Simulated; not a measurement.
# Sb (R-3m, 2 atoms in the cell): phonons up a ladder of methods, part 2 of 3

Which level is worth its cost for the vibrations of Sb (R-3m, 2 atoms in the cell)?

DFT PBEsol, scalar-relativistic, plane waves, PAW (the session's first sound run).

So far. Step 3 (Tight relaxation): The largest force component left is 0.37 meV/Å and the pressure is -0.001 GPa, within the tolerances set. The cell now holds 29.84 Å³/atom.

## (4) Phonons at this level, cutoff 420 eV, spin none

Phonons at the base level, against which the other rungs are read.

The input, input.yaml:

```yaml
crystal:
  lattice:
    - [2.161389621, 1.2478788795, 3.6874947121]
    - [-2.161389621, 1.2478788795, 3.6874947121]
    - [0.0, -2.495757759, 3.6874947121]
  atoms:
    - { symbol: Sb, position: [0.2356125003, 0.2356125003, 0.2356125003] }
    - { symbol: Sb, position: [0.7643874997, 0.7643874997, 0.7643874997] }
kpoints:
  mp_grid: { grid: [12, 12, 12] }
hamiltonian:
  xc: pbesol
scf:
  occupations: { method: methfessel_paxton, width: 0.2 }
output:
  eigenvalues: true
phonons:
  method: dfpt
```

Launch:

```console
$ dft run input.yaml --threads 4 --pin off --max-ram 16384MiB --backend cpu --events-out ev --progress --plain --runs-dir out
```

Numbers of over 12 decimals in the logs are rounded to 6 here.

The log of the run:

```text
[...]
Crystal: 2 atoms, lattice volume = 59.674 Å³
Basis set: ecut = 420 eV, 1183 PW (Γ), exchange–correlation on 60×60×60 points (8 copies of the dense FFT grid, shifted against one another)
Bands: 19, of which v1, the nominal top of the filled ones, is band 15 counted from 1 (14 counted from 0)
Symmetry: 12 space group operations
k-points: 476 of 1728 (irreducible under 2 space group operations, time reversal used)
[...]
SCF iter   1: F=—  HF=-12816.173616 eV  |F-HF|=—  |Δ(HF+E_count)|=         —  Δρ=2.60e-3  dr2=3.08e-3  ethr=1.77e-3  ⟨swp⟩=5.6  Hψ=43834  notcnv=0
[...]
SCF iter  10: F=-12816.170679 eV  HF=-12816.170679 eV  |F-HF|=1.09e-11  |Δ(HF+E_count)|=  7.28e-12  S|Δr|=    0.00e0  Δρ=7.56e-8  dr2=6.83e-12  ethr=1.00e-12  ⟨swp⟩=5.0  Hψ=38701  notcnv=0
SCF 1 converged in 10 iterations: F = -12816.170679 eV  dr2 = 6.83e-12
[...]
DFPT response loops at Γ: preconditioner auto → Kerker (q_TF=auto, 2.433 Å⁻¹) (partly filled bands, converged f_vac=0.000); β = 1.00, the filter's whole step (`scf.mixing.beta` (0.50) is not read by the response loops under this deck's `scf.mixing.preconditioner`; to damp them name `kerker` or `kerker_dos`, under which they read `scf.mixing.beta`, and type it under 1.00, their step now; both keys bind the ground state too); Broyden in place of MSR1
SCF converged after 10 iterations
[...]
Free energy (F): -12816.170679 eV
[...]
Internal energy: -12816.173139 eV  (E = F + TS)
E sigma→0 (E₀):  -12816.171294 eV
Entropy (-TS):   0.002460 eV (1.230 meV/atom)
Fermi energy:    10.053780 eV
[...]
--- Band table (eV; the first three rows and the last of 476) ---
  k-point 0: bands = [... 11 lower, 5.3320, 8.1195, 8.2674, 8.2674, 12.3872, 12.8879, 12.8879, 15.0776]
  k-point 1: bands = [... 11 lower, 4.9603, 8.1424, 8.2576, 8.4417, 12.3015, 12.6612, 12.6664, 14.7631]
  k-point 2: bands = [... 11 lower, 4.1037, 8.1609, 8.2384, 8.7915, 11.9413, 12.1159, 12.1254, 14.6061]
  k-point 475: bands = [... 11 lower, 0.9398, 8.8170, 8.8170, 9.5914, 10.0498, 10.0498, 11.0066, 17.3312]
--- Phonons (Γ-DFPT): 2 representative perturbations + reference, on 476 of 1728 k-points (Σ response iterations 6) ---
  k mesh reduced under 2 symmetry operations, with k and −k counted as one. Each operation leaves every solved perturbation unchanged. A smaller set is not used because it would not reduce the number of displacements times k-points to solve
  ASR residual: 4.417e-5 → 0.000e0 eV/Å²; symmetrization residual: 2.937e-5 eV/Å²
  ASR residual per site (eV/Å²): 4.42e-5 4.42e-5
  Γ frequencies (cm⁻¹): 0.00 0.00 0.00 92.91 92.91 141.96
  non-analytic LO–TO correction: not included (Born effective charges unavailable; polar crystals: no LO–TO splitting at Γ)
```

The job ended after 30 s (4 threads of Arm Neoverse V2, shared host; peak memory 1.8 GiB; 1.9 min of CPU time).

Numbers from this step:

| Item | Value |
| --- | --- |
| sum-rule residual before enforcement | 4.42e-5 eV/Å² |
| point group | -3m |
| highest optical mode at the zone centre (no LO-TO term) | 142.0 cm⁻¹ |
| lowest optical zone-centre mode | 92.91 cm⁻¹ |

Patterns of degenerate modes are one choice out of their space. Modes at Γ:

```tsv
mode	frequency (cm⁻¹)	symmetry
1	0.0	acoustic
2	0.0	acoustic
3	0.0	acoustic
4	92.9	Eg
5	92.9	Eg
6	142.0	A1g
```

Displacements in mode 5 (92.9 cm⁻¹), the largest set to 1:
```
Sb1  0.00  1.00  0.00
Sb2  0.00 -1.00  0.00
```

Displacements in mode 6 (142.0 cm⁻¹), the largest set to 1:
```
Sb1  0.00  0.00  1.00
Sb2  0.00  0.00 -1.00
```

Acoustic zeros apart, the lowest mode solved is real, 92.9 cm⁻¹.

## (5) Relaxation at the next level, cutoff 420 eV, spin none

LDA is the simplest rung. It overbinds, so a smaller cell is to be expected. The cell is relaxed at this level first, starting from the base cell; the level goes from PBEsol, PAW to LDA, PAW.

This step: DFT LDA, scalar-relativistic, plane waves, PAW.

input.yaml, as its differences from that of step 4:

```diff
@@ -11,3 +11,3 @@
 hamiltonian:
-  xc: pbesol
+  xc: lda
 scf:
@@ -15,4 +15,9 @@
 output:
+  forces: true
+  stress: true
   eigenvalues: true
-phonons:
-  method: dfpt
+relax:
+  adjacent_minimum: "off"
+  f_tol: 0.001
+  max_steps: 60
+  cell: { stress_tol: 0.01 }
```

The log of the run:

```text
[...]
Crystal: 2 atoms, lattice volume = 59.674 Å³
Basis set: ecut = 420 eV, 1183 PW (Γ)
Bands: 19, of which v1, the nominal top of the filled ones, is band 15 counted from 1 (14 counted from 0)
Symmetry: 12 space group operations
[...]
k-points: 189 of 1728
[...]
k-point 188: bands = [... 11 lower, 0.9594, 8.9618, 8.9618, 9.7531, 10.1780, 10.1780, 11.1751, 17.6139]
--- Relaxed structure (6 steps of the walk, 6 accepted, 1 SCFs on fresh bases) ---
[...]
cell:  # Å, volume = 58.3732 Å³
    - [2.147492, 1.239855, 3.653922]
    - [-2.147492, 1.239855, 3.653922]
    - [-2.119869158233564e-18, -2.479711, 3.653922]
  atoms:
    - { symbol: Sb, position: [0.235832, 0.235832, 0.235832] }
    - { symbol: Sb, position: [0.764168, 0.764168, 0.764168] }
[key lines of the parts left out:]
SCF converged after 6 iterations
Free energy (F): -12671.640341 eV
Fermi energy:    10.209601 eV
P = ⅓ Tr σ = 0.0018 GPa (0.018 kbar)
```

Wall time 15 s (4 threads); peak memory 0.48 GiB.

The steps of the relaxation:

```tsv
step	energy less that of the first step (eV)	largest force component (eV/Å)	pressure (GPa)	volume (Å³)
1	0.0000	0.0801	-1.23	59.67
2	-0.0014	0.1419	1.10	57.62
3	-0.0050	0.0092	-0.05	58.51
4	-0.0051	0.0093	-0.02	58.45
5	-0.0051	0.0010	0.00	58.37
6	-0.0051	0.0000	0.00	58.37
7*	-0.0048	0.0000	0.00	58.37
```

Relaxation steps marked * repeat the geometry before them on a plane-wave basis chosen anew for their cell, so energy and pressure can jump there.

The run keeps the 12 symmetry operations that it works with, so distortions that break them were not tested.

```tsv
conventional cell, symmetrised	before	after	change
a (Å)	4.323	4.295	-0.6 %
b (Å)	4.323	4.295	-0.6 %
c (Å)	11.062	10.962	-0.9 %
volume (Å³/atom)	29.84	29.19	-2.2 %
```

The relaxed structure:

```cif
data_structure
_symmetry_space_group_name_H-M 'P 1'
_symmetry_Int_Tables_number 1
_cell_length_a 4.4159
_cell_length_b 4.4159
_cell_length_c 4.4159
_cell_angle_alpha 58.197
_cell_angle_beta 58.197
_cell_angle_gamma 58.197
_cell_volume 58.37
loop_
_atom_site_label
_atom_site_type_symbol
_atom_site_fract_x
_atom_site_fract_y
_atom_site_fract_z
_atom_site_occupancy
Sb1 Sb 0.23583 0.23583 0.23583 1
Sb2 Sb 0.76417 0.76417 0.76417 1
```

Numbers from this step:

| Quantity | Value |
| --- | --- |
| pressure | 0.001765 GPa |
| volume per atom | 29.19 Å³ |

The volume is 29.19 Å³/atom, -2.2 % against the base level.

The cell shrank by 2.2 % in volume.

## (6) Phonons at this level, cutoff 420 eV, spin none (run 2)

Phonons at this level's own cell.

input.yaml, the sections that differ from step 5:

```yaml
crystal:
  lattice:
    - [2.1474924212, 1.2398553275, 3.6539221379]
    - [-2.1474924212, 1.2398553275, 3.6539221379]
    - [0.0, -2.4797106549, 3.6539221379]
  atoms:
    - { symbol: Sb, position: [0.2358324802, 0.2358324802, 0.2358324802] }
    - { symbol: Sb, position: [0.7641675198, 0.7641675198, 0.7641675198] }
output:
  eigenvalues: true
phonons:
  method: dfpt
# kpoints, hamiltonian, scf: as in step 5
# relax: removed
```

The log of the run:

```text
[...]
Crystal: 2 atoms, lattice volume = 58.373 Å³
Basis set: ecut = 420 eV, 1153 PW (Γ), exchange–correlation on 60×60×60 points (8 copies of the dense FFT grid, shifted against one another)
Bands: 19, of which v1, the nominal top of the filled ones, is band 15 counted from 1 (14 counted from 0)
Symmetry: 12 space group operations
k-points: 476 of 1728 (irreducible under 2 space group operations, time reversal used)
[...]
k-point 1: bands = [... 11 lower, 5.0924, 8.2737, 8.3773, 8.5764, 12.4986, 12.8544, 12.8549, 14.9845]
  k-point 2: bands = [... 11 lower, 4.2080, 8.2948, 8.3622, 8.9478, 12.1238, 12.2926, 12.3143, 14.8284]
  k-point 475: bands = [... 11 lower, 0.9594, 8.9618, 8.9618, 9.7531, 10.1780, 10.1780, 11.1751, 17.6139]
[...]
ASR residual: 2.882e-5 → 0.000e0 eV/Å²; symmetrization residual: 3.136e-5 eV/Å²
  ASR residual per site (eV/Å²): 2.88e-5 2.88e-5
  Γ frequencies (cm⁻¹): 0.00 0.00 0.00 91.18 91.18 142.49
[...]
[key lines of the parts left out:]
SCF converged after 10 iterations
Free energy (F): -12671.640342 eV
Fermi energy:    10.209601 eV
```

The job ended after 29 s (4 threads; peak memory 1.7 GiB; 1.8 min of CPU time).

Patterns of degenerate modes are one choice out of their space. Modes at Γ:

```tsv
mode	frequency (cm⁻¹)	symmetry
1	0.0	acoustic
2	0.0	acoustic
3	0.0	acoustic
4	91.2	Eg
5	91.2	Eg
6	142.5	A1g
```

Displacements in mode 4 (91.2 cm⁻¹), the largest set to 1:
```
Sb1  0.00  1.00  0.00
Sb2  0.00 -1.00  0.00
```

Displacements in mode 6 (142.5 cm⁻¹), the largest set to 1:
```
Sb1  0.00  0.00  1.00
Sb2  0.00  0.00 -1.00
```

The highest optical mode at the zone centre (no LO-TO term) is 142.5 cm⁻¹, +0.5 cm⁻¹ against the base run, at a volume -2.2 % from the base. Acoustic zeros apart, the lowest mode solved is real, 91.2 cm⁻¹.

## (7) Relaxation at the next level, cutoff 420 eV, spin none (run 2)

PBE is the common GGA; it tends to give cells a little large. The cell is relaxed at this level first, starting from the base cell; the level goes from PBEsol, PAW to PBE, PAW.

This step: DFT PBE, scalar-relativistic, plane waves, PAW.

The input, input.yaml:

```yaml
crystal:
  lattice:
    - [2.161389621, 1.2478788795, 3.6874947121]
    - [-2.161389621, 1.2478788795, 3.6874947121]
    - [0.0, -2.495757759, 3.6874947121]
  atoms:
    - { symbol: Sb, position: [0.2356125003, 0.2356125003, 0.2356125003] }
    - { symbol: Sb, position: [0.7643874997, 0.7643874997, 0.7643874997] }
kpoints:
  mp_grid: { grid: [12, 12, 12] }
hamiltonian:
  xc: pbe
scf:
  occupations: { method: methfessel_paxton, width: 0.2 }
output:
  forces: true
  stress: true
  eigenvalues: true
relax:
  adjacent_minimum: "off"
  f_tol: 0.001
  max_steps: 60
  cell: { stress_tol: 0.01 }
```

The log of the run:

```text
[...]
Crystal: 2 atoms, lattice volume = 59.674 Å³
Basis set: ecut = 420 eV, 1183 PW (Γ), exchange–correlation on 60×60×60 points (8 copies of the dense FFT grid, shifted against one another)
Bands: 19, of which v1, the nominal top of the filled ones, is band 15 counted from 1 (14 counted from 0)
Symmetry: 12 space group operations
[...]
k-points: 189 of 1728
[...]
k-point 188: bands = [... 11 lower, 0.5692, 8.0388, 8.0388, 8.7517, 9.5334, 9.5334, 10.3507, 16.1389]
--- Relaxed structure (7 steps of the walk, 7 accepted, 1 SCFs on fresh bases) ---
[...]
cell:  # Å, volume = 63.7577 Å³
    - [2.187925, 1.263199, 3.844831]
    - [-2.187925, 1.263199, 3.844831]
    - [7.497999081566044e-18, -2.526398, 3.844831]
  atoms:
    - { symbol: Sb, position: [0.232685, 0.232685, 0.232685] }
    - { symbol: Sb, position: [0.767315, 0.767315, 0.767315] }
[key lines of the parts left out:]
SCF converged after 7 iterations
Free energy (F): -12968.978130 eV
Fermi energy:    9.244600 eV
P = ⅓ Tr σ = -0.0087 GPa (-0.087 kbar)
```

Run time: 19 s. Hardware: 4 threads; peak memory 0.51 GiB.

Relaxation path:

```tsv
step	energy less that of the first step (eV)	largest force component (eV/Å)	pressure (GPa)	volume (Å³)
1	0.0000	0.0429	2.72	59.67
2	-0.0165	0.2175	-1.41	64.69
3	-0.0277	0.0700	-0.15	63.30
4	-0.0293	0.0237	0.14	63.23
5	-0.0298	0.0037	0.00	63.69
6	-0.0298	0.0029	0.00	63.75
7	-0.0298	0.0002	0.00	63.76
8*	-0.0306	0.0002	-0.01	63.76
```

Relaxation steps marked * repeat the geometry before them on a plane-wave basis chosen anew for their cell, so energy and pressure can jump there.

The run keeps the 12 symmetry operations that it works with, so distortions that break them were not tested.

```tsv
conventional cell, symmetrised	before	after	change
a (Å)	4.323	4.376	+1.2 %
b (Å)	4.323	4.376	+1.2 %
c (Å)	11.062	11.534	+4.3 %
volume (Å³/atom)	29.84	31.88	+6.8 %
```

The atoms that moved most (Å, as changes of fractional coordinates times the final cell):

```tsv
atom	dx	dy	dz	length
Sb1	0.000	0.000	-0.034	0.034
Sb2	0.000	0.000	0.034	0.034
```

Final coordinates:

```xyz
2
Lattice="2.1879 1.2632 3.8448 -2.1879 1.2632 3.8448 0.0000 -2.5264 3.8448" Properties=species:S:1:pos:R:3 pbc="T T T"
Sb    0.0000    0.0000    2.6839
Sb    0.0000    0.0000    8.8506
```

The volume is 31.88 Å³/atom, +6.8 % against the base level.

The cell grew by 6.8 % in volume. First to last step the energy falls by 0.031 eV, across changes of basis; the largest move, 0.034 Å, is that of Sb1 and 1 other atom alike.

## (8) Phonons at this level, cutoff 420 eV, spin none (run 3)

Phonons at this level's own cell.

input.yaml, the sections that differ from step 7:

```yaml
crystal:
  lattice:
    - [2.1879251341, 1.2631991651, 3.8448310283]
    - [-2.1879251341, 1.2631991651, 3.8448310283]
    - [0.0, -2.5263983303, 3.8448310283]
  atoms:
    - { symbol: Sb, position: [0.2326847683, 0.2326847683, 0.2326847683] }
    - { symbol: Sb, position: [0.7673152317, 0.7673152317, 0.7673152317] }
output:
  eigenvalues: true
phonons:
  method: dfpt
# kpoints, hamiltonian, scf: as in step 7
# relax: removed
```

The log of the run:

```text
[...]
Crystal: 2 atoms, lattice volume = 63.758 Å³
Basis set: ecut = 420 eV, 1273 PW (Γ), exchange–correlation on 64×64×64 points (8 copies of the dense FFT grid, shifted against one another)
Bands: 19, of which v1, the nominal top of the filled ones, is band 15 counted from 1 (14 counted from 0)
Symmetry: 12 space group operations
k-points: 476 of 1728 (irreducible under 2 space group operations, time reversal used)
[...]
k-point 1: bands = [... 11 lower, 3.9176, 7.3663, 7.5746, 7.6715, 11.2469, 11.6648, 11.7102, 14.1581]
  k-point 2: bands = [... 11 lower, 3.2116, 7.3697, 7.5247, 7.9015, 10.9991, 11.2142, 11.2872, 13.9377]
  k-point 475: bands = [... 11 lower, 0.5692, 8.0388, 8.0388, 8.7517, 9.5334, 9.5334, 10.3507, 16.1389]
[...]
ASR residual: 4.032e-5 → 0.000e0 eV/Å²; symmetrization residual: 2.776e-5 eV/Å²
  ASR residual per site (eV/Å²): 4.03e-5 4.03e-5
  Γ frequencies (cm⁻¹): 0.00 0.00 0.00 108.38 108.38 149.68
[...]
[key lines of the parts left out:]
SCF converged after 10 iterations
Free energy (F): -12968.978130 eV
Fermi energy:    9.244601 eV
```

The job ended after 36 s (4 threads; peak memory 1.9 GiB).

The highest optical mode at the zone centre (no LO-TO term) is 149.7 cm⁻¹, +7.7 cm⁻¹ against the base run, at a volume +6.8 % from the base. Acoustic zeros apart, the lowest mode solved is real, 108 cm⁻¹.

## (9) Relaxation at the next level, cutoff 420 eV, spin none (run 3)

PBE is the common GGA; it tends to give cells a little large. A dispersion correction is added, which pulls weakly bound parts together and so changes the cell and the soft modes. The cell is relaxed at this level first, starting from the base cell; the level goes from PBEsol, PAW to PBE+D3(BJ), PAW. More than one thing changes, so a shift can't be laid on one alone.

This step: DFT PBE+D3(BJ), scalar-relativistic, plane waves, PAW.

The input, input.yaml:

```yaml
crystal:
  lattice:
    - [2.161389621, 1.2478788795, 3.6874947121]
    - [-2.161389621, 1.2478788795, 3.6874947121]
    - [0.0, -2.495757759, 3.6874947121]
  atoms:
    - { symbol: Sb, position: [0.2356125003, 0.2356125003, 0.2356125003] }
    - { symbol: Sb, position: [0.7643874997, 0.7643874997, 0.7643874997] }
kpoints:
  mp_grid: { grid: [12, 12, 12] }
hamiltonian:
  xc: pbe
  dispersion: d3bj
scf:
  occupations: { method: methfessel_paxton, width: 0.2 }
output:
  forces: true
  stress: true
  eigenvalues: true
relax:
  adjacent_minimum: "off"
  f_tol: 0.001
  max_steps: 60
  cell: { stress_tol: 0.01 }
```

The log of the run:

```text
[...]
Crystal: 2 atoms, lattice volume = 59.674 Å³
Basis set: ecut = 420 eV, 1183 PW (Γ), exchange–correlation on 60×60×60 points (8 copies of the dense FFT grid, shifted against one another)
Bands: 19, of which v1, the nominal top of the filled ones, is band 15 counted from 1 (14 counted from 0)
Symmetry: 12 space group operations
[...]
k-points: 189 of 1728
[...]
k-point 188: bands = [... 11 lower, 1.0974, 9.0017, 9.0017, 9.8311, 10.2030, 10.2030, 11.1795, 17.6262]
--- Relaxed structure (5 steps of the walk, 5 accepted, 1 SCFs on fresh bases) ---
[...]
cell:  # Å, volume = 59.5804 Å³
    - [2.161844, 1.248141, 3.680138]
    - [-2.161844, 1.248141, 3.680138]
    - [-2.435944827220202e-19, -2.496282, 3.680138]
  atoms:
    - { symbol: Sb, position: [0.236118, 0.236118, 0.236118] }
    - { symbol: Sb, position: [0.763882, 0.763882, 0.763882] }
[key lines of the parts left out:]
SCF converged after 6 iterations
Free energy (F): -12969.905324 eV
Fermi energy:    10.243299 eV
P = ⅓ Tr σ = -0.0005 GPa (-0.005 kbar)
```

The job ended after 13 s (4 threads; peak memory 0.49 GiB).

Relaxation path:

```tsv
step	energy less that of the first step (eV)	largest force component (eV/Å)	pressure (GPa)	volume (Å³)
1	0.0000	0.0411	0.06	59.67
2	-0.0001	0.0266	-0.13	59.70
3	-0.0002	0.0001	-0.02	59.63
4	-0.0002	0.0018	-0.01	59.60
5	-0.0002	0.0000	0.00	59.58
6*	-0.0002	0.0000	0.00	59.58
```

Relaxation steps marked * repeat the geometry before them on a plane-wave basis chosen anew for their cell, so energy and pressure can jump there.

Forces are held to the 12 operations that the run works with; a distortion that breaks them can't arise in this run.

```tsv
conventional cell, symmetrised	before	after	change
a (Å)	4.323	4.324	+0.0 %
b (Å)	4.323	4.324	+0.0 %
c (Å)	11.062	11.040	-0.2 %
volume (Å³/atom)	29.84	29.79	-0.2 %
```

Final coordinates:

```xyz
2
Lattice="2.1618 1.2481 3.6801 -2.1618 1.2481 3.6801 0.0000 -2.4963 3.6801" Properties=species:S:1:pos:R:3 pbc="T T T"
Sb    0.0000    0.0000    2.6068
Sb    0.0000    0.0000    8.4336
```

The volume is 29.79 Å³/atom, -0.2 % against the base level.

## (10) Phonons at this level, cutoff 420 eV, spin none (run 4)

Phonons at this level's own cell.

input.yaml, the sections that differ from step 9:

```yaml
crystal:
  lattice:
    - [2.1618435197, 1.2481409381, 3.6801380143]
    - [-2.1618435197, 1.2481409381, 3.6801380143]
    - [0.0, -2.4962818761, 3.6801380143]
  atoms:
    - { symbol: Sb, position: [0.236118394, 0.236118394, 0.236118394] }
    - { symbol: Sb, position: [0.763881606, 0.763881606, 0.763881606] }
output:
  eigenvalues: true
phonons:
  method: dfpt
# kpoints, hamiltonian, scf: as in step 9
# relax: removed
```

The log of the run:

```text
[...]
Crystal: 2 atoms, lattice volume = 59.580 Å³
Basis set: ecut = 420 eV, 1183 PW (Γ), exchange–correlation on 60×60×60 points (8 copies of the dense FFT grid, shifted against one another)
Bands: 19, of which v1, the nominal top of the filled ones, is band 15 counted from 1 (14 counted from 0)
Symmetry: 12 space group operations
k-points: 476 of 1728 (irreducible under 2 space group operations, time reversal used)
[...]
ASR residual: 3.839e-5 → 0.000e0 eV/Å²; symmetrization residual: 1.920e-5 eV/Å²
  pairwise dispersion correction: d3bj (s6 = 1.0, s8 = 0.7875, a1 = 0.4289, a2_bohr = 4.4407), with the weights of each atom's references fixed at the reference crystal's, and the forces and stress that the weights' published response gives there kept as a pressure on the atom's counted neighbours (hamiltonian.dispersion)
  ASR residual per site (eV/Å²): 3.84e-5 3.84e-5
  Γ frequencies (cm⁻¹): 0.00 0.00 0.00 91.48 91.48 142.41
[...]
[key lines of the parts left out:]
SCF converged after 10 iterations
Free energy (F): -12969.905324 eV
Fermi energy:    10.243299 eV
```

Run time: 30 s. Hardware: 4 threads; peak memory 1.8 GiB; 1.9 min of CPU time.

The highest optical mode at the zone centre (no LO-TO term) is 142.4 cm⁻¹, +0.4 cm⁻¹ against the base run, at a volume -0.2 % from the base. Acoustic zeros apart, the lowest mode solved is real, 91.5 cm⁻¹.

(Continued in part 3 of 3.)

[Logs are printed without paths, hosts, clocks, repeated set-up lines and the standing remarks that a program may print on its own settings, such as how far it seeks lower states.]

[Hosts, paths, dates, database ids (printed as entryN), source tags and the programs' standing remarks are cut or masked in the printed files.]
